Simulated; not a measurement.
## AlP (F-43m): optical mode 1 T2, doublet against strain, fitted and tested on a withheld row

The database entry behind the starting cell differs from later determinations by our own check (0.1 to 0.3 % short, probably kX units), so it need not match the best structure at ambient conditions.

System: AlP (F-43m), 1 Al and 1 P in the cell. From the study “AlP (F-43m) under uniaxial strain along [001]”.

Method: DFT LDA, scalar-relativistic, plane waves, PAW; PAW set soft_1. Settings shared by all rows: cutoff 420 eV. These are harmonic frequencies at zero temperature: anharmonic shifts, linewidths and thermal expansion are left out. The PAW files were made for PBE; the program adapts parts of them to the functional of the run, but their partial waves stay those of PBE, an approximation that was not tested in this session. Only the zone centre was solved, so an instability at another wavevector cannot show here.

Without the LO-TO term; optical modes are counted from below at rest and tracked from member to member by their patterns, and modes that stay within 0.3 cm⁻¹ of each other stand once; labels, where given, are those at rest; the edges not held and the atoms are relaxed in each cell.

The table, with one value held back:

```
strain (%)  optical mode 1 T2, doublet (cm⁻¹)
        -4                             448.19
        -3                             446.50
        -2                             444.59
        -1                             442.48
         0                             440.13
         1                                  ?
         2                             434.93
         3                             432.04
         4                             428.98
```

**Question.** Fit the rows given and predict the optical mode 1 T2, doublet at strain = 1 %.

**Law.** A mode that keeps its pattern shifts smoothly with strain, linearly at first; a cubic holds the slope and its change. In symbols, ω = c0 + c1 x + c2 x² + c3 x³, x in %, with optical mode 1 T2, doublet in cm⁻¹.

**Fit.** Least squares on 8 rows gives c0 = 440.146, c1 = -2.4217, c2 = -0.097472 and c3 = 0.0012828.

```
strain (%)  computed      fit  computed − fit
        -4    448.19  448.191          -0.001
        -3    446.50  446.499           0.001
        -2    444.59  444.589           0.001
        -1    442.48  442.469           0.011
         0    440.13  440.146          -0.016
         2    434.93  434.923           0.007
         3    432.04  432.038           0.002
         4    428.98  428.982          -0.002
```

At zero strain the mode shifts by -2.42 cm⁻¹, or -0.55 %, for each percent of strain.

**Prediction.** At strain = 1 % the law predicts 437.628 cm⁻¹. The computed value is 437.63 cm⁻¹, within one unit of its last digit of the prediction. The row lies between fitted rows, so this is an interpolation. The miss is of the size of the rounding of the printed values.

Wall times in the study that this comes from, which may hold more runs than are used here (LDA, AlP, 2 atoms, cutoff 420 eV), all on 4 threads of Arm Neoverse V2, shared host:

| run | k-mesh | runs | wall time |
| --- | --- | --- | --- |
| cell relaxation | 8×8×8 | 1 | 1.4 s |
| cell relaxation | 12×12×12 | 9 | 1.8 to 6.5 s each |
| DFPT phonons | 12×12×12 | 9 | 16 to 50 s each |

[Logs are printed without paths, hosts, clocks, repeated set-up lines and the standing remarks that a program may print on its own settings, such as how far it seeks lower states.]

[Hosts, paths, dates, database ids (printed as entryN), source tags and the programs' standing remarks are cut or masked in the printed files.]
